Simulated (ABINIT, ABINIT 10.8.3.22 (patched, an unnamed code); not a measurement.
**Ca2Sn (Fm-3m): one start, several treatments of the self-energy**

Aim: compare treatments of exchange, screening and correlation for the gap of Ca2Sn (Fm-3m).

Method: PBEsol and many-body steps on it, plane waves, in ABINIT 10.8.3.22 (patched build).

## (1) Set-up

It takes space group Fm-3m (No. 225, cubic). Conventional cell: a = 7.561 Å, b = 7.561 Å, c = 7.561 Å, α = 90.00°, β = 90.00°, γ = 90.00°. Ca has 4 Sn at 3.27 Å nearest. Nearest to Sn lie 8 Ca at 3.27 Å. Farther neighbours are not listed.

The cell and positions are those that the Materials Project relaxed with its own functionals (PBE, PBE+U or r2SCAN), kept fixed.

## (2) Empty states on the mesh, 2×2×2 mesh, 210 bands

This step: ABINIT 10.8.3.22 (patched build); DFT, PBEsol, plane waves, norm-conserving pseudopotentials.

The sums over transitions need many empty states on a uniform mesh; this step solves for them.

Input file run.abi:

```
acell 3*1.0 Angstrom
rprim 
  0.000000000000 3.780530860000 3.780530860000
  3.780530860000 0.000000000000 3.780530860000
  3.780530860000 3.780530860000 0.000000000000
ntypat 2
znucl 20 50
natom 3
typat 1 1 2
xred 
  0.750000000000 0.750000000000 0.750000000000
  0.250000000000 0.250000000000 0.250000000000
  0.000000000000 0.000000000000 0.000000000000
pp_dirpath "pseudos"
pseudos "Ca.upf, Sn.upf"
ecut 32
ngkpt 2 2 2
nshiftk 1
shiftk 0 0 0
kptopt 1
chksymbreak 0
iscf -2
irdden 1
istwfk *1
nband 210
nbdbuf 18
tolwfr 1e-09
nstep 60
prtvol 0
indata_prefix "in"
outdata_prefix "out"
tmpdata_prefix "tmp"
```

On the command line:

```
abinit run.abi > log
```

Numbers of over 12 decimals in the logs are rounded to 6 here.

Output:

```text
.Version 10.8.3.22 of ABINIT. v10.8.2 released Aug 2026.

 Symmetries : space group Fm -3 m (#225); Bravais cF (face-center cubic)
[... echo of the input left out ...]
== DATASET  1 ==================================================================
-   mpi_nproc: 1, omp_nthreads: -1 (-1 if OMP is not activated)

--- !DatasetInfo
iteration_state: {dtset: 1, }
dimensions: {natom: 3, nkpt: 3, mband: 210, nsppol: 1, nspinor: 1, nspden: 1, mpw: 6346, }
cutoff_energies: {ecut:  32.0, pawecutdg:  -1.0, }
[...]
2.81014    2.81014    2.84240    2.87963    2.87963    2.87963    2.89955    2.89955
   2.94494    2.94612    2.94612    2.94614    2.98960    2.98967    2.98984    3.04630
   3.04712    3.04985
 prteigrs : prtvol=0 or 1, do not print more k-points.

== END DATASET(S) ==============================================================
================================================================================

 -outvars: echo values of variables after computation  --------
            nband         210
             nkpt           3
          spgroup         225
 [... the other variables as echoed above ...]

 Calculation completed.
```

Run time: 2.9 min. Hardware: 1 MPI rank of Arm Neoverse V1, shared host; peak memory 0.16 GiB.

This step gave:

- gap: 0.6313 eV
- k of the valence top: 0.5, 0, 0
- k of the conduction bottom: 0.5, 0.5, 0
- least direct gap: 0.6953 eV
- k points computed: 3
- lowest point of the top converged band, above the valence top: 70.8620 eV

On this mesh the gap is 0.631 eV.

The density comes from a self-consistent run that is not shown.

## (3) Screening, 2×2×2 mesh, 88 bands, screening to 114.3 eV

The RPA dielectric matrix is built and inverted for each q.

This step: RPA screening on PBEsol, plane waves, norm-conserving pseudopotentials.

Edit run.abi of step 2 so:

```diff
@@ -21,10 +21,11 @@
 chksymbreak 0
-iscf -2
-irdden 1
 istwfk *1
-nband 210
-nbdbuf 18
-tolwfr 1e-09
-nstep 60
-prtvol 0
+occopt 1
+irdwfk 1
+optdriver 3
+nband 88
+ecuteps 4.2
+inclvkb 2
+awtr 1
+symchi 1
 indata_prefix "in"
```

On the command line:

```
abinit run.abi > log
```

Output:

```text
.Version 10.8.3.22 of ABINIT. v10.8.2 released Aug 2026.

 Symmetries : space group Fm -3 m (#225); Bravais cF (face-center cubic)
[... echo of the input left out ...]
== DATASET  1 ==================================================================
-   mpi_nproc: 1, omp_nthreads: -1 (-1 if OMP is not activated)

--- !DatasetInfo
iteration_state: {dtset: 1, }
dimensions: {natom: 3, nkpt: 3, mband: 88, nsppol: 1, nspinor: 1, nspden: 1, mpw: 6346, }
cutoff_energies: {ecut:  32.0, pawecutdg:  -1.0, }
electrons: {nelect:   3.40000000E+01, charge:   0.00000000E+00, occopt:   1.00000000E+00, tsmear:   1.00000000E-02, }

 SCREENING: Calculation of the susceptibility and dielectric matrices

 Based on a program developped by R.W. Godby, V. Olevano, G. Onida, and L. Reining.
 Incorporated in ABINIT by V. Olevano, G.-M. Rignanese, and M. Torrent.
.Using double precision arithmetic ; gwpc =  8

[... cell and pseudopotentials left out ...]
--------------------------------------------------------------------------------

 ==== K-mesh for the wavefunctions ====
 Number of points in the irreducible wedge :     3
[... list of points left out ...]
 Together with 48 symmetry operations and time-reversal symmetry
 yields     8 points in the full Brillouin Zone.

 ==== Q-mesh for the screening function ====
 Number of points in the irreducible wedge :     3
[... list of points left out ...]
 Together with 48 symmetry operations and time-reversal symmetry
 yields     8 points in the full Brillouin Zone.

 setmesh: FFT mesh size selected  =    36x   36x   36
          total number of points  =        46656

 vcoul_init : cutoff-mode = AUXILIARY_FUNCTION
 q-points for optical limit:   1
     1)      0.000010    0.000020    0.000030

- screening: taking advantage of time-reversal symmetry
- Maximum band index for partially occupied states nbvw = 17
- Remaining bands to be divided among processors   nbcw = 71
- Number of bands treated by each node ~71

 Number of electrons calculated from density =   34.0000; Expected =   34.0000
 average of density, n =  0.046622
 r_s =    1.7236
 omega_plasma =   20.8282 [eV]

 calculating chi0 at frequencies [eV] :
  1    0.000000E+00    0.000000E+00
  2    0.000000E+00    2.082824E+01

--------------------------------------------------------------------------------
  q-point number  1        q = ( 0.000000, 0.000000, 0.000000) [r.l.u.]
--------------------------------------------------------------------------------
[... chi0 elements left out ...]
 For q-point:  0.000010 0.000020 0.000030
  dielectric constant =  46.3373
  dielectric constant without local fields =  59.8282

  Average fulfillment of the sum rule on Im[epsilon] for q-point    1 :     53.31  [%]
[... wings left out ...]
  q-point number  2        q = ( 0.500000, 0.000000, 0.000000) [r.l.u.]
--------------------------------------------------------------------------------
[... chi0 elements left out ...]
  Average fulfillment of the sum rule on Im[epsilon] for q-point    2 :     59.83  [%]

 [... 1 further q-points ...]
```

Elapsed: 23 s, on 1 MPI rank; peak memory 0.32 GiB.

Numbers from this step:

```
ε∞ with local fields, on this mesh, along the program's q direction : 46.34
the same without local fields                                       : 59.83
plasma frequency                                                    : 20.83 eV
plane waves in the screening matrix                                 : 307
```

Local fields lower ε∞ by 23 %. On a Γ-centred mesh this coarse the value itself is usually too large, while a short band sum pulls it down.

## (4) G0W0, Godby-Needs plasmon pole

The self-energy is evaluated for the states that the input lists, and the levels follow from it, in one-shot runs by the linearised quasiparticle equation.

This step: G0W0 on PBEsol, plane waves, norm-conserving pseudopotentials.

Edit run.abi of step 3 so:

```diff
@@ -24,8 +24,19 @@
 irdwfk 1
-optdriver 3
+optdriver 4
 nband 88
+gwcalctyp 0
+ecutsigx 32
+symsigma 1
+nkptgw 3
+kptgw 
+  0.5000000000 0.0000000000 0.0000000000
+  0.5000000000 0.5000000000 0.0000000000
+  0.0000000000 0.0000000000 0.0000000000
+bdgw 
+  16 19
+  16 19
+  15 20
 ecuteps 4.2
-inclvkb 2
-awtr 1
-symchi 1
+irdscr 1
+ppmodel 1
 indata_prefix "in"
```

On the command line:

```
abinit run.abi > log
```

Output:

```text
.Version 10.8.3.22 of ABINIT. v10.8.2 released Aug 2026.

 Symmetries : space group Fm -3 m (#225); Bravais cF (face-center cubic)
[... echo of the input left out ...]
== DATASET  1 ==================================================================
-   mpi_nproc: 1, omp_nthreads: -1 (-1 if OMP is not activated)

--- !DatasetInfo
iteration_state: {dtset: 1, }
dimensions: {natom: 3, nkpt: 3, mband: 88, nsppol: 1, nspinor: 1, nspden: 1, mpw: 6346, }
cutoff_energies: {ecut:  32.0, pawecutdg:  -1.0, }
electrons: {nelect:   3.40000000E+01, charge:   0.00000000E+00, occopt:   1.00000000E+00, tsmear:   1.00000000E-02, }

 SIGMA: Calculation of the GW corrections

 Based on a program developped by R.W. Godby, V. Olevano, G. Onida, and L. Reining.
 Incorporated in ABINIT by V. Olevano, G.-M. Rignanese, and M. Torrent.
.Using double precision arithmetic ; gwpc =  8

[... cell and pseudopotentials left out ...]
--------------------------------------------------------------------------------

 ==== K-mesh for the wavefunctions ====
 Number of points in the irreducible wedge :     3
[... list of points left out ...]
 Together with 48 symmetry operations and time-reversal symmetry
 yields     8 points in the full Brillouin Zone.

 ==== Q-mesh for screening function ====
 Number of points in the irreducible wedge :     3
[... list of points left out ...]
 Together with 48 symmetry operations and time-reversal symmetry
 yields     8 points in the full Brillouin Zone.

 vcoul_init : cutoff-mode = AUXILIARY_FUNCTION
 q-points for optical limit:   1
     1)      0.000010    0.000020    0.000030
 setmesh: FFT mesh size selected  =    54x   54x   54
          total number of points  =       157464

 Number of electrons calculated from density =   34.0000; Expected =   34.0000
 average of density, n =  0.046622
 r_s =    1.7236
 omega_plasma =   20.8282 [eV]

 === KS Band Gaps ===
  >>>> For spin  1
   Minimum direct gap =   0.6951 [eV], located at k-point      :   0.5000  0.5000  0.0000
   Fundamental gap    =   0.6314 [eV], Top of valence bands at :   0.5000  0.0000  0.0000
                                       Bottom of conduction at :   0.5000  0.5000  0.0000
 SIGMA fundamental parameters:
 PLASMON POLE MODEL  1
 number of plane-waves for SigmaX                 6231
 number of plane-waves for SigmaC and W            307
 number of plane-waves for wavefunctions          6231
 number of bands                                    88
 number of independent spin polarizations            1
 number of spinorial components                      1
 number of k-points in IBZ                           3
 number of q-points in IBZ                           3
 number of symmetry operations                      48
 number of k-points in BZ                            8
 number of q-points in BZ                            8
 number of frequencies for dSigma/dE                 9
 frequency step for dSigma/dE [eV]                0.25
 number of omega for Sigma on real axis              0
 max omega for Sigma on real axis  [eV]           0.00
 zcut for avoiding poles [eV]                     0.10

 EPSILON^-1 parameters (SCR file):
 dimension of the eps^-1 matrix on file            307
 dimension of the eps^-1 matrix used               307
 number of plane-waves for wavefunctions          6231
 number of bands                                    88
 number of q-points in IBZ                           3
 number of frequencies                               2
 number of real frequencies                          1
 number of imag frequencies                          1

 matrix elements of self-energy operator (all in [eV])

 Perturbative Calculation

--- !SelfEnergy_ee
iteration_state: {dtset: 1, }
kpoint     : [   0.500,    0.000,    0.000, ]
spin       : 1
KS_gap     :    2.299
QP_gap     :    3.309
Delta_QP_KS:    1.009
data: !SigmaeeData |
     Band     E0 <VxcDFT>   SigX SigC(E0)      Z dSigC/dE  Sig(E)    E-E0       E
       16   3.441 -10.359 -11.638   1.171   0.772  -0.296 -10.443  -0.084   3.358
       17   3.441 -10.359 -11.638   1.171   0.772  -0.296 -10.443  -0.084   3.358
       18   5.741 -10.260  -4.940  -4.095   0.756  -0.323  -9.334   0.926   6.667
       19   5.741 -10.260  -4.940  -4.095   0.756  -0.323  -9.334   0.926   6.667

--- !SelfEnergy_ee
iteration_state: {dtset: 1, }
kpoint     : [   0.500,    0.500,    0.000, ]
spin       : 1
KS_gap     :    0.695
QP_gap     :    1.425
Delta_QP_KS:    0.729
data: !SigmaeeData |
     Band     E0 <VxcDFT>   SigX SigC(E0)      Z dSigC/dE  Sig(E)    E-E0       E
       16   3.378  -9.815 -11.513   1.311   0.774  -0.292 -10.114  -0.299   3.078
       17   3.378  -9.815 -11.513   1.311   0.774  -0.292 -10.114  -0.299   3.078
[...]
--- !SelfEnergy_ee
iteration_state: {dtset: 1, }
kpoint     : [   0.000,    0.000,    0.000, ]
spin       : 1
KS_gap     :    1.830
QP_gap     :    2.157
Delta_QP_KS:    0.327
data: !SigmaeeData |
     Band     E0 <VxcDFT>   SigX SigC(E0)      Z dSigC/dE  Sig(E)    E-E0       E
[...]
18   5.065  -8.503  -4.506  -3.564   0.783  -0.277  -8.163   0.340   5.405
       19   5.329 -11.390  -5.593  -4.184   0.759  -0.318 -10.166   1.224   6.553
       20   5.329 -11.390  -5.593  -4.184   0.759  -0.318 -10.166   1.224   6.553

 New Fermi energy :        1.444393E-01 Ha ,    3.930393E+00 eV

 === QP Band Gaps ===
  >>>> For spin  1
   Minimum direct gap =   1.4246 [eV], located at k-point      :   0.5000  0.5000  0.0000
   Fundamental gap    =   1.1452 [eV], Top of valence bands at :   0.5000  0.0000  0.0000
                                       Bottom of conduction at :   0.5000  0.5000  0.0000

== END DATASET(S) ==============================================================
================================================================================

 -outvars: echo values of variables after computation  --------
           etotal      0.0000000000E+00
            nband          88
             nkpt           3
          spgroup         225
 [... the other variables as echoed above ...]

 Calculation completed.
```

It took 26 s on 1 MPI rank; peak memory 0.34 GiB.

This step gave:

| Property | Result |
| --- | --- |
| G0W0 gap on the points computed | 1.145 eV |
| starting gap on the mesh | 0.6313 eV |
| k of the valence top | 0.5, 0, 0 |
| k of the conduction bottom | 0.5, 0.5, 0 |
| Z at the valence top | 0.772 |
| Z at the conduction bottom | 0.781 |
| least direct G0W0 gap on the computed points | 1.425 eV |

The gap on the mesh goes from 0.63 eV to 1.15 eV, a correction of +0.51 eV.

## (5) G0W0, Hybertsen-Louie plasmon pole

Edit run.abi of step 4 so:

```diff
@@ -40,3 +40,3 @@
 irdscr 1
-ppmodel 1
+ppmodel 2
 indata_prefix "in"
```

On the command line:

```
abinit run.abi > log
```

Output:

```text
.Version 10.8.3.22 of ABINIT. v10.8.2 released Aug 2026.

 Symmetries : space group Fm -3 m (#225); Bravais cF (face-center cubic)
[... echo of the input left out ...]
== DATASET  1 ==================================================================
-   mpi_nproc: 1, omp_nthreads: -1 (-1 if OMP is not activated)

--- !DatasetInfo
iteration_state: {dtset: 1, }
dimensions: {natom: 3, nkpt: 3, mband: 88, nsppol: 1, nspinor: 1, nspden: 1, mpw: 6346, }
cutoff_energies: {ecut:  32.0, pawecutdg:  -1.0, }
electrons: {nelect:   3.40000000E+01, charge:   0.00000000E+00, occopt:   1.00000000E+00, tsmear:   1.00000000E-02, }

 SIGMA: Calculation of the GW corrections

 Based on a program developped by R.W. Godby, V. Olevano, G. Onida, and L. Reining.
 Incorporated in ABINIT by V. Olevano, G.-M. Rignanese, and M. Torrent.
.Using double precision arithmetic ; gwpc =  8

[... cell and pseudopotentials left out ...]
--------------------------------------------------------------------------------

 ==== K-mesh for the wavefunctions ====
 Number of points in the irreducible wedge :     3
[... list of points left out ...]
 Together with 48 symmetry operations and time-reversal symmetry
 yields     8 points in the full Brillouin Zone.

 ==== Q-mesh for screening function ====
 Number of points in the irreducible wedge :     3
[... list of points left out ...]
 Together with 48 symmetry operations and time-reversal symmetry
 yields     8 points in the full Brillouin Zone.

 vcoul_init : cutoff-mode = AUXILIARY_FUNCTION
 q-points for optical limit:   1
     1)      0.000010    0.000020    0.000030
 setmesh: FFT mesh size selected  =    54x   54x   54
          total number of points  =       157464

 Number of electrons calculated from density =   34.0000; Expected =   34.0000
[...]
Perturbative Calculation

--- !SelfEnergy_ee
iteration_state: {dtset: 1, }
kpoint     : [   0.500,    0.000,    0.000, ]
spin       : 1
KS_gap     :    2.299
QP_gap     :    3.409
Delta_QP_KS:    1.110
data: !SigmaeeData |
     Band     E0 <VxcDFT>   SigX SigC(E0)      Z dSigC/dE  Sig(E)    E-E0       E
       16   3.441 -10.359 -11.638   0.988   0.828  -0.207 -10.600  -0.241   3.200
       17   3.441 -10.359 -11.638   0.988   0.828  -0.207 -10.600  -0.241   3.200
       18   5.741 -10.260  -4.940  -4.275   0.831  -0.203  -9.391   0.869   6.609
[...]
--- !SelfEnergy_ee
iteration_state: {dtset: 1, }
kpoint     : [   0.500,    0.500,    0.000, ]
spin       : 1
KS_gap     :    0.695
QP_gap     :    1.352
Delta_QP_KS:    0.657
data: !SigmaeeData |
     Band     E0 <VxcDFT>   SigX SigC(E0)      Z dSigC/dE  Sig(E)    E-E0       E
[...]
--- !SelfEnergy_ee
iteration_state: {dtset: 1, }
kpoint     : [   0.000,    0.000,    0.000, ]
spin       : 1
KS_gap     :    1.830
QP_gap     :    1.999
Delta_QP_KS:    0.169
data: !SigmaeeData |
     Band     E0 <VxcDFT>   SigX SigC(E0)      Z dSigC/dE  Sig(E)    E-E0       E
[...]
19   5.329 -11.390  -5.593  -4.327   0.830  -0.204 -10.169   1.220   6.550
       20   5.329 -11.390  -5.593  -4.327   0.830  -0.204 -10.169   1.220   6.550

 New Fermi energy :        1.369424E-01 Ha ,    3.726393E+00 eV

 === QP Band Gaps ===
  >>>> For spin  1
   Minimum direct gap =   1.3520 [eV], located at k-point      :   0.5000  0.5000  0.0000
   Fundamental gap    =   1.0521 [eV], Top of valence bands at :   0.5000  0.0000  0.0000
                                       Bottom of conduction at :   0.5000  0.5000  0.0000

== END DATASET(S) ==============================================================
================================================================================

 -outvars: echo values of variables after computation  --------
           etotal      0.0000000000E+00
            nband          88
             nkpt           3
          spgroup         225
 [... the other variables as echoed above ...]

 Calculation completed.
```

The job ended after 25 s (1 MPI rank; peak memory 0.34 GiB).

This step gave:

| Property | Result |
| --- | --- |
| G0W0 gap on the points computed | 1.052 eV |
| starting gap on the mesh | 0.6313 eV |
| k of the valence top | 0.5, 0, 0 |
| k of the conduction bottom | 0.5, 0.5, 0 |
| Z at the valence top | 0.828 |
| Z at the conduction bottom | 0.837 |
| least direct G0W0 gap on the computed points | 1.352 eV |

Against G0W0 in ABINIT (2×2×2 mesh, 88 bands, screening to 114.3 eV, Godby-Needs plasmon pole), the gap moves by −0.093 eV.

## (6) G0W0, von der Linden-Horsch plasmon pole

Edit run.abi of step 5 so:

```diff
@@ -40,3 +40,3 @@
 irdscr 1
-ppmodel 2
+ppmodel 3
 indata_prefix "in"
```

On the command line:

```
abinit run.abi > log
```

Output:

```text
.Version 10.8.3.22 of ABINIT. v10.8.2 released Aug 2026.

 Symmetries : space group Fm -3 m (#225); Bravais cF (face-center cubic)
[... echo of the input left out ...]
== DATASET  1 ==================================================================
-   mpi_nproc: 1, omp_nthreads: -1 (-1 if OMP is not activated)

--- !DatasetInfo
iteration_state: {dtset: 1, }
dimensions: {natom: 3, nkpt: 3, mband: 88, nsppol: 1, nspinor: 1, nspden: 1, mpw: 6346, }
cutoff_energies: {ecut:  32.0, pawecutdg:  -1.0, }
[...]
Minimum direct gap =   1.4543 [eV], located at k-point      :   0.5000  0.5000  0.0000
   Fundamental gap    =   1.1487 [eV], Top of valence bands at :   0.5000  0.0000  0.0000
                                       Bottom of conduction at :   0.5000  0.5000  0.0000

== END DATASET(S) ==============================================================
================================================================================

 -outvars: echo values of variables after computation  --------
           etotal      0.0000000000E+00
            nband          88
             nkpt           3
          spgroup         225
 [... the other variables as echoed above ...]

 Calculation completed.
```

Wall time 12 s (1 MPI rank); peak memory 0.33 GiB.

Numbers from this step:

| Quantity | Value |
| --- | --- |
| G0W0 gap on the points computed | 1.148 eV |
| starting gap on the mesh | 0.6313 eV |
| k of the valence top | 0.5, 0, 0 |
| k of the conduction bottom | 0.5, 0.5, 0 |
| least direct G0W0 gap on the computed points | 1.454 eV |

Against G0W0 in ABINIT (2×2×2 mesh, 88 bands, screening to 114.3 eV, Godby-Needs plasmon pole), the gap moves by +0.003 eV.

[end of part 1 of 2]

[Paths, hosts, dates, memory and timing lines, banners, echoed tables and standing remarks are left out of the program output.]

[Logs are printed without paths, hosts, clocks, repeated set-up lines and the standing remarks that a program may print on its own settings, such as how far it seeks lower states.]

[Runs of the session that timed out or met a known fault of the program may be left out.]

[Hosts, paths, dates, database ids (printed as entryN), source tags and the programs' standing remarks are cut or masked in the printed files.]

[G0W0 gaps are taken among the corrected bands and points alone; a level outside them can change the order at an edge.]

[Where the unnamed code stands beside ABINIT at settings called matched, ABINIT's density can come from a denser mesh and the files from another edition; pairs whose starting gaps differed by over 0.03 eV were left out, so agreement reads better than it is.]
